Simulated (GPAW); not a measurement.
# How InP absorbs and reflects light

Aim: the dielectric function of InP, and the optical constants that follow from it. The cell comes from an older database entry, whose edges can differ from later determinations, mostly by under a per cent.

Calculated with GPAW 26.7.0; DFT, revPBE, plane-wave PAW (GPAW data sets), scalar-relativistic, RPA, optical limit.

The database entry behind the starting cell differs from later determinations by our own check (0.1 to 0.3 % short, probably kX units), so it need not match the best structure at ambient conditions.

### Step 1. Starting point

It takes space group F-43m (No. 216, cubic). The conventional cell has a = 5.861 Å, b = 5.861 Å, c = 5.861 Å, α = 90.00°, β = 90.00°, γ = 90.00°. Nearest to In lie 4 P at 2.54 Å. Nearest to P lie 4 In at 2.54 Å. Farther neighbours are not listed.

### Step 2. Ground state

The self-consistent density comes first; it also tells whether there is a gap, which decides the occupations and the need for a Drude term.

This step: DFT, revPBE, plane-wave PAW (GPAW data sets), scalar-relativistic, ground state (GPAW 26.7.0).

gs.py

```python
from ase import Atoms
from ase.dft.bandgap import bandgap
from gpaw import GPAW, PW, FermiDirac

atoms = Atoms(['In', 'P'],
              cell=[[0.000000000000, 2.930500000000, 2.930500000000],
                    [2.930500000000, 0.000000000000, 2.930500000000],
                    [2.930500000000, 2.930500000000, 0.000000000000]],
              scaled_positions=[[0.000000000000, 0.000000000000, 0.000000000000],
                                [0.750000000000, 0.750000000000, 0.750000000000]],
              pbc=[True, True, True])
atoms.calc = GPAW(mode=PW(400), xc='revPBE', kpts={'size': (7, 7, 7), 'gamma': True},
                  occupations=FermiDirac(0.05), maxiter=150, txt='gs.txt')
print('energy (eV)', atoms.get_potential_energy())
print('Fermi level (eV)', atoms.calc.get_fermi_level())
print('valence electrons', atoms.calc.get_number_of_electrons())
print('gap (eV)', bandgap(atoms.calc, output=None)[0])
print('direct gap (eV)', bandgap(atoms.calc, direct=True, output=None)[0])
atoms.calc.write('gs.gpw')
```

The run is started by

```
OMP_NUM_THREADS=1 python gs.py
```

Numbers of over 12 decimals in the logs are rounded to 6 here.

The program printed:

```text
__  _  _
 | _ |_)|_||  |
 |__||  | ||/\| - 26.7.0

Versions:
  Python: 3.12.14
  ASE:    3.29.0
  Numpy:  2.5.5
  Scipy:  1.18.1
  Libxc:  7.0.0

Input parameters:
  mode=PW(ecut=400.0),
  kpts=MonkhorstPack(size=(7, 7, 7), gamma=True),
  maxiter=150,
  occupations=Occupations(name='fermi-dirac', width=0.05, fixmagmom=False),
  xc=XC(name='revPBE')

Diagonalizing LCAO Hamiltonian
Converting LCAO to pw mode

                     P

       In

Atoms  # Å, Bohr magnetons
|   | symbol |        x |        y |        z |    initial magnetic moments |
| 0 |     In | 0.000000 | 0.000000 | 0.000000 | ( 0.0000,  0.0000,  0.0000) |
| 1 |      P | 4.395750 | 4.395750 | 4.395750 | ( 0.0000,  0.0000,  0.0000) |

Unit cell  # Å
| periodic |        x |        y |        z |  lengths |    angles |
|      yes | 0.000000 | 2.930500 | 2.930500 | 4.144353 | 60.000000 |
|      yes | 2.930500 | 0.000000 | 2.930500 | 4.144353 | 60.000000 |
|      yes | 2.930500 | 2.930500 | 0.000000 | 4.144353 | 60.000000 |

Number of symmetries: 24
Symmetry operations  # r_c * U_cc + t_c -> r_c
|    | kind |            matrix            |
|  0 |  E   |  1, 0, 0,  0, 1, 0,  0, 0, 1 |
|  1 |  σ   |  1, 0, 0,  0, 0, 1,  0, 1, 0 |
|  2 |  σ   |  1, 0,-1,  0, 1,-1,  0, 0,-1 |
|  3 |  C3  |  1, 0,-1,  0, 0,-1,  0, 1,-1 |
|  4 |  C3  |  1,-1, 0,  0,-1, 1,  0,-1, 0 |
|  5 |  σ   |  1,-1, 0,  0,-1, 0,  0,-1, 1 |
|  6 |  σ   |  0, 1, 0,  1, 0, 0,  0, 0, 1 |
|  7 |  C3  |  0, 1, 0,  0, 0, 1,  1, 0, 0 |
|  8 |  C2  |  0, 1,-1,  1, 0,-1,  0, 0,-1 |
|  9 |  S4  |  0, 1,-1,  0, 0,-1,  1, 0,-1 |
| 10 |  C3  |  0, 0, 1,  1, 0, 0,  0, 1, 0 |
| 11 |  σ   |  0, 0, 1,  0, 1, 0,  1, 0, 0 |
| 12 |  S4  |  0, 0,-1,  1, 0,-1,  0, 1,-1 |
| 13 |  C3  |  0, 0,-1,  0, 1,-1,  1, 0,-1 |
| 14 |  S4  |  0,-1, 1,  1,-1, 0,  0,-1, 0 |
| 15 |  C2  |  0,-1, 1,  0,-1, 0,  1,-1, 0 |
| 16 |  C3  |  0,-1, 0,  1,-1, 0,  0,-1, 1 |
| 17 |  S4  |  0,-1, 0,  0,-1, 1,  1,-1, 0 |
| 18 |  S4  | -1, 1, 0, -1, 0, 1, -1, 0, 0 |
| 19 |  C3  | -1, 1, 0, -1, 0, 0, -1, 0, 1 |
| 20 |  C3  | -1, 0, 1, -1, 1, 0, -1, 0, 0 |
| 21 |  S4  | -1, 0, 1, -1, 0, 0, -1, 1, 0 |
| 22 |  σ   | -1, 0, 0, -1, 1, 0, -1, 0, 1 |
| 23 |  C2  | -1, 0, 0, -1, 0, 1, -1, 1, 0 |

BZ-sampling:
  Number of BZ points: 343
  Number of IBZ points: 20

  Monkhorst-Pack size: [7, 7, 7]
  Monkhorst-Pack shift: [0, 0, 0]

K-points  # in reciprocal-cell coordinates
|     |                                coordinates |     weight |
|   0 | (  0.00000000,   0.00000000,   0.00000000) | 0.00291545 |
|   1 | (  0.14285714,   0.14285714,   0.00000000) | 0.01749271 |
|   2 | (  0.14285714,   0.14285714,   0.14285714) | 0.02332362 |
|   3 | (  0.28571429,   0.14285714,   0.14285714) | 0.03498542 |
|   4 | (  0.28571429,   0.28571429,   0.00000000) | 0.01749271 |
|   5 | (  0.28571429,   0.28571429,   0.14285714) | 0.06997085 |
|   6 | (  0.28571429,   0.28571429,   0.28571429) | 0.02332362 |
|   7 | (  0.42857143,  -0.28571429,  -0.28571429) | 0.03498542 |
|   8 | (  0.42857143,   0.28571429,  -0.42857143) | 0.13994169 |
|   9 | (  0.42857143,   0.28571429,  -0.28571429) | 0.06997085 |
| ... |                                            |            |
|  19 | (  0.42857143,   0.42857143,   0.42857143) | 0.02332362 |

Plane wave coefficients: 941
Cutoff: 400.0 eV

Spin-components: 1 (collinear spins)
Bands:           13
Projectors:      11
Spin-degeneracy: 2
Datatype:        complex128

Parallelization:
  kpt:    1
  domain: 1
  band:   1

Density:
  Valence electrons: 18.0
  Components: 1
  Grid points: [20 20 20]
  Charge: 0.0  # |e|

Potential:
  Grid points: [20 20 20]

species:
  In:
    name:    Indium
    id:
    Z:       49.0
    valence: 13
    core:    36
    charge:  0.0  # [|e|]
    compensation charges:
      type: gauss
      rc: 0.36  # [Å]
      lmax: 2
    cutoffs:
      filter: 2.09  # [Å]
      core: 2.48  # [Å]
    projectors
    | kind |    occ | energy [eV] | rcut [Å] |
    |   5s |  2.000 |      -8.129 |    1.185 |
    |   5p |  1.000 |      -2.456 |    1.244 |
    |   4d | 10.000 |     -18.611 |    1.148 |
    |    s |        |      19.083 |    1.185 |
    |    p |        |      24.755 |    1.244 |
    |    d |        |       8.601 |    1.148 |

    Using partial waves for In as LCAO basis

  P:
    name:    Phosphorus
    id:
    Z:       15.0
    valence: 5
    core:    10
    charge:  0.0  # [|e|]
    compensation charges:
      type: gauss
      rc: 0.30  # [Å]
      lmax: 2
    cutoffs:
      filter: 1.69  # [Å]
      core: 1.81  # [Å]
    projectors
    | kind |    occ | energy [eV] | rcut [Å] |
    |   3s |  2.000 |     -13.940 |    0.953 |
    |   3p |  3.000 |      -5.481 |    0.953 |
    |    s |        |      13.271 |    0.953 |
    |    p |        |      21.731 |    0.953 |
    |    d |        |       0.000 |    0.953 |

    Using partial waves for P as LCAO basis

Reference energy: -169287.255814  # eV

eigensolver:
  PPCG
  Converge bands: occupied
  niter=2

density mixing:
  MSR1-Mixer
  Pratt-step length: 0.05
  Maximum mixing coefficient: 0.75
  Old densities: 10
  SVD Regularization: 0.005
  Good broyden scale: 1.0
  Trust region scale: 1.0
  Backstep threshold: 4.0
  History deletion threshold: 6.0
  Fourier metric: weight=20.0, sigma=0.015

occupation numbers:
  Fermi-Dirac:
    width: 0.0500  # eV

poisson solver:
  ecut: 3200.0  # eV

xc functional:
  name: revPBE with 2 nearest neighbor stencil

convergence criteria:
- Maximum [total energy] change in last 3 cyles: 0.0005 eV / valence electron
- Maximum integral of absolute [dens]ity change: 0.0001 electrons / valence electron
- Maximum integral of absolute [eigenst]ate change: 4e-08 eV^2 / valence electron
maximum number of iterations: 150

SCF iterations
|iter     |      energy | eigst |  dens |
|iter:   1||   -8.228552 | -0.41 |       |
|iter:   2||   -8.152954 | -2.16 | -1.11 |
|iter:   3||   -7.874201 | -1.56 | -1.15 |
|iter:   4||   -7.874728 | -2.99 | -1.71 |
|iter:   5||   -7.875238c| -3.76 | -2.21 |
|iter:   6||   -7.875359c| -4.90 | -2.89 |
|iter:   7||   -7.875373c| -5.97 | -3.44 |
|iter:   8||   -7.875372c| -6.95 | -4.16c|
|iter:   9||   -7.875373c| -8.02c| -4.92c|

Converged in 9 steps
SCF loop duration: 2.596 s (0.288 s/step)
Energy contributions relative to reference atoms: (reference = -169287.255814)

Energy contributions:
  Kinetic:          25.178837
  Coulomb:         -23.109164
  Zero:              0.314869
  External:          0.000000
  Xc:              -10.259913
  Entropy:          -0.000003
  Spinorbit:         0.000000
  ----------------------------
  Free energy:      -7.875374
  Extrapolated:     -7.875373

dipole moment: (-16.868443, -16.868443, -16.868443)  # |e|*Ang

Fermi level: 5.425
Eigenvalues  # (at kpt = [0.000, 0.000, 0.000])
| band index |      eig [eV] | occ [0-2] |
|          0 |        -9.108 |     2.000 |
|          1 |        -9.108 |     2.000 |
|          2 |        -9.108 |     2.000 |
|          3 |        -8.956 |     2.000 |
|          4 |        -8.956 |     2.000 |
|          5 |        -6.507 |     2.000 |
|          6 |         4.995 |     2.000 |
|          7 |         4.995 |     2.000 |
|          8 |         4.995 |     2.000 |
|          9 |         5.797 |     0.001 |
|         10 |         9.096 |     0.000 |
|         11 |         9.096 |     0.000 |
|         12 |         9.096 |     0.000 |

Gap: 0.802 eV
Transition (v -> c):
  (s=0, k=0, n=8, [0.00, 0.00, 0.00]) -> (s=0, k=0, n=9, [0.00, 0.00, 0.00])
No difference between direct/indirect transitions

--- standard output ---
energy (eV) -7.875373
Fermi level (eV) 5.424944
valence electrons 18.0
gap (eV) 0.802332
direct gap (eV) 0.802332
```

Wall time 4.3 s (1 thread of Intel Xeon Platinum 8488C (Sapphire Rapids), shared host); peak memory 0.13 GiB.

Read-outs, printed or worked out from the files:

* energy: -7.875 eV
* Fermi energy: 5.425 eV
* gap on the k-mesh: 0.8023 eV
* direct gap on the mesh: 0.8023 eV
* electrons: 18

There is a gap, 0.80 eV on this mesh (points off the mesh can give less), so no carriers' term is needed.

### Step 3. Bands for the response

At the fixed density, many empty bands are solved on the mesh of the response, since the spectrum sums over them.

This step: DFT, revPBE, plane-wave PAW (GPAW data sets), scalar-relativistic, bands at fixed density (GPAW 26.7.0).

nscf.py

```python
from ase.dft.bandgap import bandgap
from gpaw import GPAW, FermiDirac

calc = GPAW('gs.gpw').fixed_density(kpts={'size': (16, 16, 16), 'gamma': True}, nbands=41, convergence={'bands': 35},
                                    occupations=FermiDirac(0.001), txt='nscf.txt')
print('gap (eV)', bandgap(calc, output=None)[0])
print('direct gap (eV)', bandgap(calc, direct=True, output=None)[0])
print('top band over the Fermi level (eV)', min(calc.get_eigenvalues(kpt=k)[34] for k in range(len(calc.get_ibz_k_points()))) - calc.get_fermi_level())
calc.write('full.gpw', mode='all')
```

The run is started by

```
OMP_NUM_THREADS=1 python nscf.py
```

The program printed:

```text
Diagonalizing LCAO Hamiltonian
Converting LCAO to pw mode
convergence criteria:
- Maximum integral of absolute [eigenst]ate change: 4e-08 eV^2 / valence electron
maximum number of iterations: 150

SCF iterations
|iter     |      energy | eigst |  dens |
|iter:   1||             | +3.40 |       |
|iter:   2||             | +1.94 |       |
|iter:   3||             | +0.96 |       |
|iter:   4||             | +0.04 |       |
|iter:   5||             | -0.73 |       |
|iter:   6||             | -1.46 |       |
|iter:   7||             | -2.16 |       |
|iter:   8||             | -2.80 |       |
|iter:   9||             | -3.49 |       |
|iter:  10||             | -4.13 |       |
|iter:  11||             | -4.76 |       |
|iter:  12||             | -5.36 |       |
|iter:  13||             | -5.92 |       |
|iter:  14||             | -6.46 |       |
|iter:  15||             | -6.96 |       |
|iter:  16||             | -7.47c|       |
SCF steps: 16
  __  _  _
 | _ |_)|_||  |
 |__||  | ||/\| - 26.7.0

Versions:
  Python: 3.12.14
  ASE:    3.29.0
  Numpy:  2.5.5
  Scipy:  1.18.1
  Libxc:  7.0.0

Input parameters:
  mode=PW(ecut=400.0),
  convergence={'bands': 35},
  gpts=array([20, 20, 20]),
  kpts=MonkhorstPack(size=(16, 16, 16), gamma=True),
  maxiter=150,
  nbands=41,
  occupations=Occupations(name='fermi-dirac', width=0.001, fixmagmom=False),
  parallel={},
  xc=XC(name='revPBE')

--- standard output ---
gap (eV) 0.802332
direct gap (eV) 0.802332
top band over the Fermi level (eV) 29.618625
```

It took 79 s on 1 thread; peak memory 0.25 GiB.

### Step 4. Dielectric function, RPA

Local fields let the induced charge screen the field inside the cell, which as a rule lowers ε, most along directions where the density is uneven.

This step: DFT, revPBE, plane-wave PAW (GPAW data sets), scalar-relativistic, RPA, optical limit (GPAW 26.7.0).

df.py

```python
from gpaw.response.df import DielectricFunction

df = DielectricFunction('full.gpw', frequencies={'type': 'nonlinear', 'domega0': 0.03, 'omega2': 8},
                        ecut=50,
                        eta=0.1,
                        nbands=35,
                        txt='df.txt')
for direction in ['x']:
    df.get_dielectric_function(xc='RPA', direction=direction, filename=f'df_{direction}.csv')
```

The run is started by

```
OMP_NUM_THREADS=1 python df.py
```

The program printed:

```text
Using integrator: PointIntegrator
NonLinearFrequencyDescriptor(from 0.000 to 49.462 eV, 464 points)
Nonperiodic BCs:  [False False False]
Using integrator: PointIntegrator
NonLinearFrequencyDescriptor(from 0.000 to 49.462 eV, 464 points)
Nonperiodic BCs:  [False False False]

Calculating chi0 body with:
    Ground state adapter containing:
    Number of spins: 1
    Number of kpoints: 4096
    Number of irreducible kpoints: 145
    Number of completely occupied states: 9
    Number of partially occupied states: 9

    Linear response parametrization:
    q_c: [0.0, 0.0, 0.0]
    Number of frequency points: 464
    Planewave cutoff: 50.0
    Number of bands: 35
    Number of planewaves: 51
    Broadening (eta): 0.1

Integrating chi0 body.

Symmetries of q_c:
    Direct symmetries (Uq -> q): 24
    Indirect symmetries (TUq -> q): 24
In total 48 allowed symmetries.

145 groups of equivalent kpoints. 96.4599609375% reduction.

Integral kind: spectral function

Calculating chi0 optical extensions with:
    Ground state adapter containing:
    Number of spins: 1
    Number of kpoints: 4096
    Number of irreducible kpoints: 145
    Number of completely occupied states: 9
    Number of partially occupied states: 9

    Linear response parametrization:
    Number of frequency points: 464
    Planewave cutoff: 50.0
    Number of bands: 35
    Number of planewaves: 51
    Broadening (eta): 0.1
Integrating chi0 head and wings.

Symmetries of q_c:
    Direct symmetries (Uq -> q): 24
    Indirect symmetries (TUq -> q): 24
In total 48 allowed symmetries.

145 groups of equivalent kpoints. 96.4599609375% reduction.

Integral kind: spectral function wings
```

The job ended after 11 s (1 thread; peak memory 0.28 GiB).

Read-outs, printed or worked out from the files:

- electronic dielectric constant ε∞, mean over x, y and z (by symmetry where fewer were run): 10.00
- centre of weight of the strongest loss peak in the window: 14.52 eV

Some rows of df_x.csv (energy; Re and Im without local fields; Re and Im with them):

```text
0.000000, 11.050074, 0.000000, 10.001627, -0.000000
0.651243, 11.878156, 0.562008, 10.797943, 0.553151
1.347938, 11.663933, 2.394501, 10.449794, 2.359424
2.095014, 14.716356, 4.335965, 13.140198, 4.056551
2.898142, 11.757507, 11.941981, 10.437473, 10.944163
3.763875, 12.076152, 9.454994, 9.269672, 7.837879
4.699832, -4.766318, 17.788521, -2.435866, 16.145969
5.714917, -4.590202, 11.466212, -1.941859, 9.389773
6.819608, -4.660713, 4.739618, -3.397657, 4.949879
8.026317, -2.343956, 2.596851, -1.678829, 2.328391
9.349861, -1.772404, 1.614944, -1.260098, 1.627817
10.808071, -1.213893, 0.721610, -1.023365, 0.925840
12.422601, -0.553903, 0.504257, -0.349318, 0.555078
14.220012, -0.099558, 0.240822, -0.010821, 0.343392
16.233242, 0.298394, 0.264419, 0.381663, 0.352800
18.503643, 0.450258, 0.352389, 0.425186, 0.344189
21.083856, 0.473617, 0.184139, 0.518482, 0.241637
24.041937, 0.643166, 0.129787, 0.640191, 0.165976
27.467452, 0.678319, 0.138670, 0.679646, 0.145273
```

The Im ε, E ∥ x has structure finer than the step of the table below, so its rows give means over 1 eV, whole bins alone (the curve runs from 0 to 29.5 eV). Peaks (eV: height): 2.9: 11.2, 4.4: 17.7, 5.7: 9.39.

Sum at mesh points, not converged in k; values under the direct gap are tails of Lorentzian lines. Table of Im ε, E ∥ x by photon energy; means over each step:

```tsv
photon energy (eV)	Im ε, E ∥ x
1	1.20
2	3.64
3	8.96
4	11.9
5	10.9
6	7.22
7	4.12
8	2.61
9	1.80
10	1.36
11	0.911
12	0.606
13	0.532
14	0.402
15	0.313
16	0.340
17	0.379
18	0.330
19	0.316
20	0.298
21	0.243
22	0.203
23	0.182
24	0.171
25	0.182
26	0.181
27	0.164
28	0.136
```

The reflectivity at normal incidence, E ∥ x has structure finer than the step of the table below, so its rows give means over 0.5 eV, whole bins alone (the curve runs from 0 to 29.5 eV). Peaks (eV: height): 2.90: 38.6, 4.75: 54.5, 6.99: 53.6, 8.96: 51.2, 10.81: 47.6.

Sum at mesh points, not converged in k. Reflectivity at normal incidence, E ∥ x against photon energy; means over each step:

```tsv
photon energy (eV)	reflectivity at normal incidence, E ∥ x (%)
0.5	27.9
1.0	28.5
1.5	29.4
2.0	32.2
2.5	35.7
3.0	35.9
3.5	32.5
4.0	39.4
4.5	49.1
5.0	50.1
5.5	41.8
6.0	48.4
6.5	48.0
7.0	51.3
7.5	48.3
8.0	45.5
8.5	45.6
9.0	47.6
9.5	42.4
10.0	43.1
10.5	43.4
11.0	44.9
11.5	44.1
12.0	41.0
12.5	35.0
13.0	29.2
13.5	28.2
14.0	27.4
14.5	19.9
15.0	17.0
15.5	9.97
16.0	7.25
16.5	6.69
17.0	7.16
17.5	6.54
18.0	5.62
18.5	5.04
19.0	4.30
19.5	4.36
20.0	4.59
20.5	3.97
21.0	3.27
21.5	3.24
22.0	2.74
22.5	2.31
23.0	1.94
23.5	1.81
24.0	1.53
24.5	1.34
25.0	1.34
25.5	1.26
26.0	1.25
26.5	1.24
27.0	1.25
27.5	1.10
28.0	0.938
28.5	0.870
29.0	0.774
```

Sum at mesh points, not converged in k; values under the direct gap are tails of Lorentzian lines. Table of loss function −Im 1/ε at q → 0, E ∥ x by energy loss; read off at these points:

```tsv
energy loss (eV)	loss function −Im 1/ε at q → 0, E ∥ x
0.0	0
1.0	0.00629
2.0	0.0183
3.0	0.0629
4.0	0.0437
5.0	0.0907
6.0	0.122
7.0	0.148
8.0	0.274
9.0	0.282
10.0	0.444
11.0	0.582
12.0	0.965
13.0	1.77
14.0	2.43
14.2	2.88
15.0	2.96
16.0	1.50
17.0	1.47
18.0	1.22
19.0	0.968
20.0	1.05
21.0	0.747
22.0	0.603
23.0	0.453
24.0	0.381
25.0	0.398
26.0	0.385
27.0	0.357
28.0	0.255
29.0	0.228
```

The Im ε, E ∥ x has structure finer than the step of the table below, so its rows give means over 1 eV, whole bins alone (the curve runs from 0 to 29.5 eV). Peaks (eV: height): without local fields 2.9: 12.1, 4.3: 22.3, 5.7: 11.8; with local fields 2.9: 11.2, 4.4: 17.7, 5.7: 9.39.

Sum at mesh points, not converged in k; values under the direct gap are tails of Lorentzian lines. Im ε, E ∥ x against photon energy; means over each step:

```tsv
photon energy (eV)	without local fields	with local fields
1	1.22	1.20
2	3.90	3.64
3	9.71	8.96
4	15.1	11.9
5	12.7	10.9
6	8.36	7.22
7	4.19	4.12
8	2.62	2.61
9	1.69	1.80
10	1.21	1.36
11	0.734	0.911
12	0.537	0.606
13	0.428	0.532
14	0.262	0.402
15	0.212	0.313
16	0.242	0.340
17	0.276	0.379
18	0.253	0.330
19	0.328	0.316
20	0.251	0.298
21	0.180	0.243
22	0.150	0.203
23	0.155	0.182
24	0.138	0.171
25	0.171	0.182
26	0.170	0.181
27	0.153	0.164
28	0.134	0.136
```

Optical constants at common wavelengths, from n + ik = √ε:

```tsv
wavelength (nm)	n	k	R (%)	1/α
1064	3.39	0.172	29.7	493 nm
800	3.36	0.287	29.6	222 nm
633	3.52	0.421	31.7	120 nm
450	3.55	1.172	35.7	31 nm
308	3.76	1.668	40.9	15 nm
248	1.82	2.645	51.3	7.5 nm
193	1.23	2.142	48.6	7.2 nm
```

Below the direct gap, k and the depth come from the tails of the Lorentzian lines, not from transitions.

Rows near the edge hang on the gap, which this functional as a rule makes too small, and phonon-assisted absorption is left out.

### Step 5. Outcome

```
electronic dielectric constant ε∞, mean over x, y and z (by symmetry where fewer were run) (RPA) : 10.0
centre of weight of the strongest loss peak in the window, first axis                            : 14.5 eV
```

What this shows: At this level (revPBE, RPA) InP has ε∞ = 10.0 and n = 3.25 at 1550 nm. On the mesh the gap is 0.80 eV and the least direct gap 0.80 eV. Local fields change the static value along x from 11.05 to 10.00 (-9 %). Excitons and phonon-assisted transitions are missing; revPBE gaps are as a rule too small, which pulls the onset down and ε∞ up. Spin-orbit coupling is left out although heavy atoms are present. The curves end at 29 eV, about where the summed bands run out. The sum runs over mesh points 0.12 Å⁻¹ apart with no interpolation, so peaks are partly noise of the mesh; over so small a direct gap single mesh points weigh heavily, so ε∞, n and their changes from run to run can be far off. Besides steps told in other documents, this task had 2 runs with a known fault of program or setting; those not told in a step above aren't shown.

[Machine, clock and banner lines and Python warnings are left out of the logs.]

[Logs are printed without paths, hosts, clocks, repeated set-up lines and the standing remarks that a program may print on its own settings, such as how far it seeks lower states.]

[Hosts, paths, dates, database ids (printed as entryN), source tags and the programs' standing remarks are cut or masked in the printed files.]
